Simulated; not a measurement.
# LuTe (Fm-3m): following an unstable mode

Wanted: the energy along a soft mode of LuTe (Fm-3m) and the structure at the end.

Calculated with an electronic-structure code; DFT PBEsol, scalar-relativistic, plane waves, PAW; PAW set soft_1.

### Step 1. The starting structure

It takes space group Fm-3m (No. 225, cubic). The conventional cell has a = 5.950 Å, b = 5.950 Å, c = 5.950 Å, α = 90.00°, β = 90.00°, γ = 90.00°. Nearest to Lu lie 6 Te at 2.97 Å. Nearest to Te lie 6 Lu at 2.97 Å. Farther neighbours and most contacts between anions are not listed.

### Step 2. The dispersion

The cell comes from relaxations at this level that are not shown. Stability and thermal properties need the whole zone. Linear response on a 4×4×4 q mesh gives force constants as far as a supercell of that size would.

The input, input.yaml:

```yaml
crystal:
  lattice:
    - [0.0, 2.9748952335, 2.9748952335]
    - [2.9748952335, 0.0, 2.9748952335]
    - [2.9748952335, 2.9748952335, 0.0]
  atoms:
    - { symbol: Lu, position: [0.0, 0.0, 0.0] }
    - { symbol: Te, position: [0.5, 0.5, 0.5] }
kpoints:
  mp_grid: { grid: [12, 12, 12] }
hamiltonian:
  xc: pbesol
  pseudopotentials: { kind: paw, paw: { folder: soft_1 }, xc_functional: pbe }
scf:
  occupations: { method: methfessel_paxton, width: 0.2 }
output:
  eigenvalues: true
phonons:
  method: dfpt
  qmesh: [4, 4, 4]
  temperatures: { t_max: 1000, t_step: 50 }
  qpath:
    path:
      - [[0.0, 0.0, 0.0], [0.5, 0.0, 0.5], [0.625, 0.25, 0.625]]
      - [[0.375, 0.375, 0.75], [0.0, 0.0, 0.0], [0.5, 0.5, 0.5], [0.5, 0.25, 0.75], [0.5, 0.0, 0.5]]
    npoints: 10
```

Started as:

```bash
> dft run input.yaml --threads 4 --pin off --max-ram 10240MiB --backend cpu --events-out ev --progress --plain --runs-dir out
```

Numbers of over 12 decimals in the logs are rounded to 6 here.

What it wrote:

```text
Engine: dft, aarch64-unknown-linux-gnu
Pseudopotentials: kind: paw
Pseudopotential: Lu, paw, valence charge 25, recommended cutoff 420 eV (normal), soft_1/Lu.paw
Pseudopotential: Te, paw, valence charge 16, recommended cutoff 420 eV (normal), soft_1/Te.paw
Functional definition: PBEsol
  exchange = pbesol_x
  correlation = pbesol_c
Crystal: 2 atoms, lattice volume = 52.656 Å³
Basis set: ecut = 420 eV, 965 PW (Γ), exchange–correlation on 60×60×60 points (8 copies of the dense FFT grid, shifted against one another)
Bands: 25, of which v1, the nominal top of the filled ones, is band 21 counted from 1 (20 counted from 0)
Symmetry: 48 space group operations
k-points: 72 of 1728
Non-local potential: Lu, projectors of the file, l = 0: 3, l = 1: 2, l = 2: 2, l = 3: 3
Non-local potential: Te, projectors of the file, l = 0: 2, l = 1: 2, l = 2: 2, l = 3: 1
PAW form: soft (Blöchl's): semilocal exchange-correlation on the pseudo side does not see the compensation charge
PAW frozen core: Lu, regenerated for the run's functional, and the local potential with it (the file was generated under x = pbe(κ = 0.804, μ = 0.219515), c = pbe(β = 0.066725))
PAW frozen core: Te, regenerated for the run's functional, and the local potential with it (the file was generated under x = pbe(κ = 0.804, μ = 0.219515), c = pbe(β = 0.066725))
PAW one-centre angular grid: Lu, 590 points (default); XC on 64 Gauss nodes
PAW one-centre angular grid: Te, 590 points (default); XC on 64 Gauss nodes
Initial density: superposition of atomic densities (chi_scale 0.1, normalization cell, long waves kept (reshape's long-wave potential 0.00 eV rms))
Initial wavefunctions: pseudopotential atomic-orbital guess
Functional: x = pbesol(κ = 0.804, μ = 0.123457), c = pbesol(β = 0.046)
SCF iter   1: F=—  HF=-21516.927507 eV  |F-HF|=—  |Δ(HF+E_count)|=         —  Δρ=5.81e-2  dr2=2.88e0  ethr=3.10e-3  ⟨swp⟩=7.4  Hψ=19481  notcnv=0
automatic band count: the SCF goes on with 29 bands, as 25 were too few: the levels above may hold too much charge
preconditioner: auto → Kerker (q_TF=auto, 2.617 Å⁻¹)  [metal: Δε(μ)=0.024 eV  Ē_g=11.678 eV  σ=0.200 eV  W_gap=0.10  n_scr=14 (ndim 8)  ℏωp=24.5 eV  f_vac=0.000  D(μ)=1.04/eV (n_scr^D=8)]
SCF iter   2: F=—  HF=-21516.220997 eV  |F-HF|=—  |Δ(HF+E_count)|=   7.07e-1  S|Δr|=    0.00e0  Δρ=2.47e-2  dr2=6.18e-1  ethr=3.10e-3  ⟨swp⟩=4.6  Hψ=5356  notcnv=0  defer=190
SCF iter   3: F=—  HF=-21516.069447 eV  |F-HF|=—  |Δ(HF+E_count)|=   1.52e-1  S|Δr|=    0.00e0  Δρ=1.94e-2  dr2=2.52e-1  ethr=1.51e-3  ⟨swp⟩=3.6  Hψ=4711  notcnv=0  defer=192
SCF iter   4: F=—  HF=-21515.904721 eV  |F-HF|=—  |Δ(HF+E_count)|=   1.65e-1  S|Δr|=    0.00e0  Δρ=4.36e-3  dr2=8.12e-3  ethr=6.14e-4  ⟨swp⟩=3.3  Hψ=5582  notcnv=0  defer=193
SCF iter   5: F=—  HF=-21515.920757 eV  |F-HF|=—  |Δ(HF+E_count)|=   1.60e-2  S|Δr|=    0.00e0  Δρ=2.15e-3  dr2=1.14e-3  ethr=1.98e-5  ⟨swp⟩=2.8  Hψ=4790  notcnv=0  defer=194
SCF iter   6: F=—  HF=-21515.919909 eV  |F-HF|=—  |Δ(HF+E_count)|=   8.48e-4  S|Δr|=    0.00e0  Δρ=3.69e-4  dr2=6.57e-5  ethr=2.79e-6  ⟨swp⟩=2.3  Hψ=3424  notcnv=0  defer=194
SCF iter   7: F=—  HF=-21515.919978 eV  |F-HF|=—  |Δ(HF+E_count)|=   6.91e-5  S|Δr|=    0.00e0  Δρ=1.17e-4  dr2=8.06e-6  ethr=1.60e-7  ⟨swp⟩=2.8  Hψ=3601  notcnv=0  defer=194
SCF iter   8: F=—  HF=-21515.919978 eV  |F-HF|=—  |Δ(HF+E_count)|=   4.03e-7  S|Δr|=    0.00e0  Δρ=3.17e-5  dr2=8.56e-7  ethr=1.97e-8  ⟨swp⟩=2.5  Hψ=3447  notcnv=0  defer=194
SCF iter   9: F=—  HF=-21515.919978 eV  |F-HF|=—  |Δ(HF+E_count)|=   4.58e-7  S|Δr|=    0.00e0  Δρ=8.11e-6  dr2=3.94e-8  ethr=2.09e-9  ⟨swp⟩=2.3  Hψ=3547  notcnv=0  defer=194
SCF iter  10: F=—  HF=-21515.919978 eV  |F-HF|=—  |Δ(HF+E_count)|=   5.12e-9  S|Δr|=    0.00e0  Δρ=1.72e-6  dr2=1.86e-9  ethr=9.62e-11  ⟨swp⟩=2.5  Hψ=3603  notcnv=0  defer=194
SCF iter  11: F=—  HF=-21515.919978 eV  |F-HF|=—  |Δ(HF+E_count)|=  2.04e-10  S|Δr|=    0.00e0  Δρ=3.37e-7  dr2=5.29e-11  ethr=4.53e-12  ⟨swp⟩=2.6  Hψ=3459  notcnv=0  defer=194
SCF iter  12: F=—  HF=-21515.919978 eV  |F-HF|=—  |Δ(HF+E_count)|=  1.82e-11  S|Δr|=    0.00e0  Δρ=1.81e-7  dr2=1.28e-11  ethr=1.00e-12  ⟨swp⟩=18.5  Hψ=19591  notcnv=0
SCF iter  13: F=-21515.919978 eV  HF=-21515.919978 eV  |F-HF|=0.00e0  |Δ(HF+E_count)|=  1.46e-11  S|Δr|=    0.00e0  Δρ=3.53e-8  dr2=5.06e-13  ethr=1.00e-12  ⟨swp⟩=8.2  Hψ=11989  notcnv=0
SCF 1 converged in 13 iterations: F = -21515.919978 eV  dr2 = 5.06e-13
  greatest PAW one-centre occupation: 0.998 electrons in one spin orbital (limit 2), on the Te atom at site 1 (counted from 0), in its partial waves of l = 2
phonons: the bands overlap, so this run is a metal and interpolates without the dipole-dipole term. If the crystal is really an insulator or semiconductor, its LO-TO splitting is missing
NSCF: frozen V_eff on 72 k-points
WARN: eigensolver did not converge (k=41): 1 band(s) unlocked after 20 sweeps at ethr=1.07e-12 eV (storage-precision floor; scheduled 1.00e-12 eV) (lowest unlocked band 28, counted from 0; max residual 3.81e-6 eV among the unlocked bands, 3.81e-6 eV over every band; other slots of this pass that fall short are told together in one closing line; warning suppressed until the next SCF loop or pass starts)
NSCF: frozen V_eff on 163 k-points
DFPT response loops at q = (0, 0, 0) (fractional): preconditioner auto → Kerker (q_TF=auto, 2.617 Å⁻¹) (partly filled bands, converged f_vac=0.000); β = 1.00, the filter's whole step (`scf.mixing.beta` (0.50) is not read by the response loops under this deck's `scf.mixing.preconditioner`; to damp them name `kerker` or `kerker_dos`, under which they read `scf.mixing.beta`, and type it under 1.00, their step now; both keys bind the ground state too); Broyden in place of MSR1
NSCF: frozen V_eff on 1872 k-points
DFPT response loops at q = (0, 0, 0.25) (fractional): mixed as the last ones told, above
NSCF: frozen V_eff on 952 k-points
DFPT response loops at q = (0, 0, -0.5) (fractional): mixed as the last ones told, above
NSCF: frozen V_eff on 1020 k-points
DFPT response loops at q = (0, 0.25, 0.25) (fractional): mixed as the last ones told, above
NSCF: frozen V_eff on 3456 k-points
DFPT response loops at q = (0, 0.25, -0.5) (fractional): mixed as the last ones told, above
NSCF: frozen V_eff on 1872 k-points
DFPT response loops at q = (0, 0.25, -0.25) (fractional): mixed as the last ones told, above
NSCF: frozen V_eff on 560 k-points
DFPT response loops at q = (0, -0.5, -0.5) (fractional): mixed as the last ones told, above
NSCF: frozen V_eff on 1020 k-points
DFPT response loops at q = (0.25, -0.5, -0.25) (fractional): mixed as the last ones told, above
SCF converged after 13 iterations
Stability not checked: this state was not tested for a lower state beside it, because cold or Methfessel-Paxton smearing, or corrected tetrahedra, fill the levels in a way that the test cannot read (fill_not_monotonic; see scf.lower_state_search)
Free energy (F): -21515.919978 eV
Harris-Foulkes:  -21515.919978 eV  (|F-HF|=0.00e0)
Internal energy: -21515.923378 eV  (E = F + TS)
E sigma→0 (E₀):  -21515.920828 eV
Entropy (-TS):   0.003400 eV (1.700 meV/atom)
Fermi energy:    15.008555 eV
--- Per-component energies (eV) ---
  E_band       = -192.032665
  E_kinetic    = 595.557448
  E_local      = -8337.505535  (includes V_loc(G=0)·N_el)
  E_nonlocal   = 755.416822
  E_hartree    = 3638.839610
  E_xc         = -329.360164
  E_vxc        = -356.212614  (∫ρ·V_xc dr)
  E_paw        = -11897.592411  (= ΣΔE_a)
  E_vpaw       = -126.968116  (= ΣTr[D̂ρ^β])
  E_aug_tail   = 0.000072  (compensation charges beyond the density's cutoff)
  E_ewald      = -5942.845918
  E_core_change = 1.566696  (= ΣΔE_core)
  E_smearing   = 0.003400  (= −TS)
  E_closure    = -0.000000  (closes the sum)
  Σ components = -21515.919978   (vs F -21515.919978, Δ=0.00e0)
--- Band table (eV; the first three rows and the last of 72) ---
  k-point 0: bands = [... 17 lower, 12.8455, 12.8455, 12.8455, 14.7218, 14.7218, 14.7218, 15.4640, 15.4640, ... 4 higher]
  k-point 1: bands = [... 17 lower, 12.1778, 12.5414, 12.5414, 14.8648, 14.8648, 14.8747, 15.8438, 15.8438, ... 4 higher]
  k-point 2: bands = [... 17 lower, 11.0056, 11.9645, 11.9645, 14.9868, 15.1759, 15.1759, 16.7512, 16.7512, ... 4 higher]
  k-point 71: bands = [... 17 lower, 9.8792, 9.8792, 9.9263, 15.8872, 15.9304, 15.9304, 18.0309, 18.1494, ... 4 higher]
--- Phonons (Γ-DFPT): 2 representative perturbations + reference (Σ response iterations 6) ---
  ASR residual: 1.054e-4 → 0.000e0 eV/Å²; symmetrization residual: 1.796e-5 eV/Å²
  ASR residual per site (eV/Å²): 1.05e-4 3.43e-5
  Γ frequencies (cm⁻¹): 0.00 0.00 0.00 152.56 152.56 152.56
--- Phonons (arbitrary-q DFPT): 8 irreducible q on the 4×4×4 mesh ---
  q = [0.0000, 0.0000, 0.0000] (star 1, of the zone-centre solve; hermiticity 5.69e-6, symmetrization 6.89e-12): -0.00 -0.00 0.00 152.56 152.56 152.56
  q = [0.0000, 0.0000, 0.2500] (star 8, 2 solved perturbations on 936 of 1728 k-point pairs; hermiticity 1.40e-6, symmetrization 4.27e-12): 56.46 56.46 62.24 144.18 144.18 146.27
  q = [0.0000, 0.0000, -0.5000] (star 4, 2 solved perturbations on 476 of 1728 k-point pairs; hermiticity 1.79e-13, symmetrization 1.98e-12): 59.45 87.32 87.32 128.85 128.85 140.37
  q = [0.0000, 0.2500, 0.2500] (star 6, 4 solved perturbations in 1608 linear systems a pass and spin channel, the states on 510 of 1728 k-point pairs; hermiticity 1.30e-6, symmetrization 1.19e-12): 23.12 23.12 80.82 133.61 153.87 153.87
  q = [0.0000, 0.2500, -0.5000] (star 24, 4 solved perturbations in 5328 linear systems a pass and spin channel, the states on 1728 of 1728 k-point pairs; hermiticity 3.37e-6, symmetrization 1.96e-12): 19.29 55.75 57.28 146.08 146.28 148.73
  q = [0.0000, 0.2500, -0.2500] (star 12, 4 solved perturbations in 2892 linear systems a pass and spin channel, the states on 936 of 1728 k-point pairs; hermiticity 3.12e-6, symmetrization 4.58e-12): 24.83 67.37 82.95 128.31 136.44 152.33
  q = [0.0000, -0.5000, -0.5000] (star 3, 4 solved perturbations in 886 linear systems a pass and spin channel, the states on 280 of 1728 k-point pairs; hermiticity 2.02e-6, symmetrization 3.42e-12): -36.97 6.28 6.28 153.69 153.69 157.62
  q = [0.2500, -0.5000, -0.2500] (star 6, 4 solved perturbations in 1544 linear systems a pass and spin channel, the states on 510 of 1728 k-point pairs; hermiticity 1.59e-6, symmetrization 1.53e-12): -15.45 -15.45 70.76 131.60 154.70 154.70
  sum rule: each row above includes the acoustic sum rule's correction from the zone centre's row sums; it moved no ω² by more than (0.40 cm⁻¹)²
  mesh force constants: q→R imaginary residual 6.56e-18; ASR residual 1.054e-4 → 0.000e0 eV/Å²; symmetrization residual 5.329e-15 eV/Å²
  interpolated dispersion: 62 rows × 6 modes
  density of states and harmonic sums: on the 20×20×20 q-mesh, interpolated from the force constants of a 4×4×4 supercell (no non-analytic term)
  largest difference from the sums on the solved wave vectors: F 1.53e-2 eV, S 1.75e-5 and C_V 1.23e-6 eV/K
  zero-point energy: 0.035742 eV/cell   skipped modes (ω ≤ 0): 72, of them read as no rigid motion or as one in doubt: 69 (2.666e-1 modes/cell left out, lowest -38.59 cm⁻¹)   left out of the sums: 4.45e-2 of the cell's modes: C_V's classical limit lies that fraction below 3 k_B per atom; for a crystal, a wire or a layer, F and S can be off by more, and a phonons.interpolated_qmesh denser along its periods is the remedy for the sampling
```

It took 8.1 min on 4 threads of Arm Neoverse V2, shared host; peak memory 5.7 GiB.

Numbers from this step:

```
volume per atom                                         : 26.33 Å³
gap on the k-mesh                                       : 0 eV
sum-rule residual before enforcement                    : 1.05e-4 eV/Å²
lowest frequency on the path                            : -38.76 cm⁻¹
point group                                             : m-3m
highest frequency on the path or at a solved wavevector : 157.6 cm⁻¹
highest optical mode at the zone centre (no LO-TO term) : 152.6 cm⁻¹
lowest optical zone-centre mode                         : 152.6 cm⁻¹
lowest mode on the q mesh (acoustic modes at Γ apart)   : -36.97 cm⁻¹
```

Frequencies (cm⁻¹) solved at each irreducible wavevector; negative means imaginary. Frequencies by wavevector, by row:

```tsv
q in reciprocal lattice units	star	mode 1	mode 2	mode 3	mode 4	mode 5	mode 6
0 0 0	1	0	0	0	152.6	152.6	152.6
0 0 0.25	8	56.5	56.5	62.2	144.2	144.2	146.3
0 0 -0.5	4	59.5	87.3	87.3	128.8	128.8	140.4
0 0.25 0.25	6	23.1	23.1	80.8	133.6	153.9	153.9
0 0.25 -0.5	24	19.3	55.8	57.3	146.1	146.3	148.7
0 0.25 -0.25	12	24.8	67.4	83	128.3	136.4	152.3
0 -0.5 -0.5	3	-37	6.3	6.3	153.7	153.7	157.6
0.25 -0.5 -0.25	6	-15.4	-15.4	70.8	131.6	154.7	154.7
```

Interpolated from a 4×4×4 q mesh. Phonon branches along the path, in cm⁻¹:

```tsv
point	branch 1	branch 2	branch 3	branch 4	branch 5	branch 6
Γ	0	0	0	153	153	153
halfway	23	23	81	134	154	154
X	-37	6	6	154	154	158
halfway	-38	28	29	152	152	157
U	-37	49	52	146	146	155
jump to K	-37	49	52	146	146	155
halfway	31	71	75	134	139	153
Γ	0	0	0	153	153	153
halfway	56	56	62	144	144	146
L	60	87	87	129	129	140
halfway	32	52	80	132	146	148
W	-16	-16	71	132	155	155
halfway	-38	26	45	145	154	156
X	-37	6	6	154	154	158
```

The phonon branches as a text plot (rows in cm⁻¹):

```
    154 |**********************************            **********
    145 |  **    *       ***     ***       ****    *****     **
    137 |    ****          *******           ********       *
    129 |                    ***               *************
    121 |
    113 |
    104 |
     96 |
     88 |                                       ****
     80 |    ***             ***               *   *****
     72 |                   *  **             *     *   ****
     63 |   *   *          ****  *          ******   *      *
     55 |                 **      **       **     **  *      *
     47 |  *     *       **       **      **        *
     39 |               *           *     *          * *      *
     31 |              *       ***  *    *            * *
     23 | *  *******         **   ** *   *             *    ****
     14 |  **       * *             **  *               *      **
      6 | *       ** *               *                     *    *
     -2 |*                            **
    -10 |                                                *
    -18 |                   *                             *
    -27 |                  *                               *
    -35 |           *******                                 *****
         Γ           X  U|K            Γ         L        W     X
```

Symmetry leaves 8 wavevectors to solve. The lowest mode among them, the acoustic zeros apart, lies at q = (0, -0.5, -0.5) and is imaginary, 37.0i cm⁻¹, so the energy falls along it.

### Step 3. The mode frozen in, largest atomic shift 0 Å

The mode followed lies at q = (0.25, -0.5, -0.25) with frequency 15.5i cm⁻¹ and is 2-fold degenerate, one of the unstable modes though not the softest. At small amplitude the distorted cell has space group no. 72 by a symmetry search on the positions. The undistorted cell that holds it gives the zero of energy on the same k mesh.

System of this step: LuTe. Symmetry: Fm-3m, No. 225, cubic system. The conventional cell has a = 5.950 Å, b = 5.950 Å, c = 5.950 Å, α = 90.00°, β = 90.00°, γ = 90.00°. Nearest to Lu lie 6 Te at 2.97 Å. Nearest to Te lie 6 Lu at 2.97 Å. Farther neighbours and most contacts between anions are not listed.

input.yaml, the sections that differ from step 2:

```yaml
crystal:
  lattice:
    - [0.0, 0.0, -5.9497904669]
    - [5.9497904669, 0.0, 0.0]
    - [2.9748952335, -5.9497904669, -2.9748952335]
  atoms:
    - { symbol: Lu, position: [0.5, 0.5, 0.0] }
    - { symbol: Lu, position: [0.0, 0.0, 0.0] }
    - { symbol: Lu, position: [0.25, 0.75, 0.5] }
    - { symbol: Lu, position: [0.75, 0.25, 0.5] }
    - { symbol: Te, position: [0.5, 0.0, 0.0] }
    - { symbol: Te, position: [0.0, 0.5, 0.0] }
    - { symbol: Te, position: [0.25, 0.25, 0.5] }
    - { symbol: Te, position: [0.75, 0.75, 0.5] }
kpoints:
  mp_grid: { grid: [8, 8, 8] }
output:
  forces: true
  stress: true
  eigenvalues: true
# hamiltonian, scf: as in step 2
# phonons: removed
```

What it wrote:

```text
[...]
Crystal: 8 atoms, lattice volume = 210.623 Å³
Basis set: ecut = 420 eV, 4071 PW (Γ), exchange–correlation on 80×80×100 points (8 copies of the dense FFT grid, shifted against one another)
Bands: 99, of which v1, the nominal top of the filled ones, is band 82 counted from 1 (81 counted from 0)
Symmetry: 64 space group operations
[...]
k-points: 59 of 512
[...]
k-point 0: bands = [... 78 lower, 12.8451, 12.8453, 12.8676, 14.7224, 14.7225, 14.7225, 15.1450, 15.4649, ... 13 higher]
  k-point 1: bands = [... 78 lower, 12.6732, 12.6732, 12.9173, 14.6120, 14.9699, 14.9699, 14.9980, 14.9980, ... 13 higher]
  k-point 2: bands = [... 78 lower, 12.3376, 12.3376, 13.0642, 14.0436, 14.0436, 14.3298, 15.5964, 15.6309, ... 13 higher]
  k-point 58: bands = [... 78 lower, 10.6860, 10.6860, 16.0045, 16.0045, 16.0045, 16.0045, 16.5380, 16.5380, ... 13 higher]
[key lines of the parts left out:]
SCF converged after 10 iterations
Free energy (F): -86063.657464 eV
Fermi energy:    14.990619 eV
P = ⅓ Tr σ = 0.0793 GPa (0.793 kbar)
```

Run time: 19 s. Hardware: 4 threads; peak memory 1.2 GiB.

Numbers from this step:

```yaml
pressure: 0.07933 GPa
energy_from_the_undistorted_cell: 0 meV/atom
```

The run ends at a pressure of 0.08 GPa.

### Step 4. The mode frozen in, largest atomic shift 0.22 Å

The atoms are moved along the unstable eigenvector, the largest shift by 0.22 Å, with the cell fixed.

input.yaml, the sections that differ from step 3:

```yaml
crystal:
  lattice:
    - [0.0, 0.0, -5.9497904669]
    - [5.9497904669, 0.0, 0.0]
    - [2.9748952335, -5.9497904669, -2.9748952335]
  atoms:
    - { symbol: Lu, position: [0.4630239079, 0.5, 0.0] }
    - { symbol: Lu, position: [0.0369760921, 0.0, 0.0] }
    - { symbol: Lu, position: [0.2130239079, 0.75, 0.5] }
    - { symbol: Lu, position: [0.7869760921, 0.25, 0.5] }
    - { symbol: Te, position: [0.5319597834, 0.0, 0.0] }
    - { symbol: Te, position: [-0.0319597834, 0.5, 0.0] }
    - { symbol: Te, position: [0.2819597834, 0.25, 0.5] }
    - { symbol: Te, position: [0.7180402166, 0.75, 0.5] }
# kpoints, hamiltonian, scf, output: as in step 3
```

What it wrote:

```text
[...]
Crystal: 8 atoms, lattice volume = 210.623 Å³
Basis set: ecut = 420 eV, 4071 PW (Γ), exchange–correlation on 80×80×100 points (8 copies of the dense FFT grid, shifted against one another)
Bands: 99, of which v1, the nominal top of the filled ones, is band 82 counted from 1 (81 counted from 0)
Symmetry: 8 space group operations
[...]
k-points: 95 of 512
[...]
k-point 0: bands = [... 78 lower, 12.8468, 12.8522, 12.9804, 14.6595, 14.7227, 14.8669, 14.9158, 15.3640, ... 13 higher]
  k-point 1: bands = [... 78 lower, 12.6601, 12.6618, 13.0200, 14.5934, 14.8197, 14.9413, 15.0768, 15.1274, ... 13 higher]
  k-point 2: bands = [... 78 lower, 12.3033, 12.3348, 13.1229, 14.0085, 14.0847, 14.4560, 15.5410, 15.7290, ... 13 higher]
  k-point 94: bands = [... 78 lower, 10.9392, 10.9392, 15.5434, 15.5434, 16.2833, 16.2833, 16.2898, 16.2898, ... 13 higher]
[key lines of the parts left out:]
SCF converged after 12 iterations
Free energy (F): -86063.670399 eV
Fermi energy:    14.890506 eV
P = ⅓ Tr σ = -0.1536 GPa (-1.536 kbar)
```

Wall time 38 s (4 threads); peak memory 1.6 GiB; 2.5 min of CPU time.

Numbers from this step:

```
pressure                         : -0.1536 GPa
energy from the undistorted cell : -1.984 meV/atom
```

The energy, extrapolated to zero smearing, is -1.98 meV/atom against the undistorted cell.

The run ends at a pressure of -0.15 GPa, with forces up to 0.097 eV/Å.

(Part 1 of 3 ends here.)

[Logs are printed without paths, hosts, clocks, repeated set-up lines and the standing remarks that a program may print on its own settings, such as how far it seeks lower states.]

[Hosts, paths, dates, database ids (printed as entryN), source tags and the programs' standing remarks are cut or masked in the printed files.]
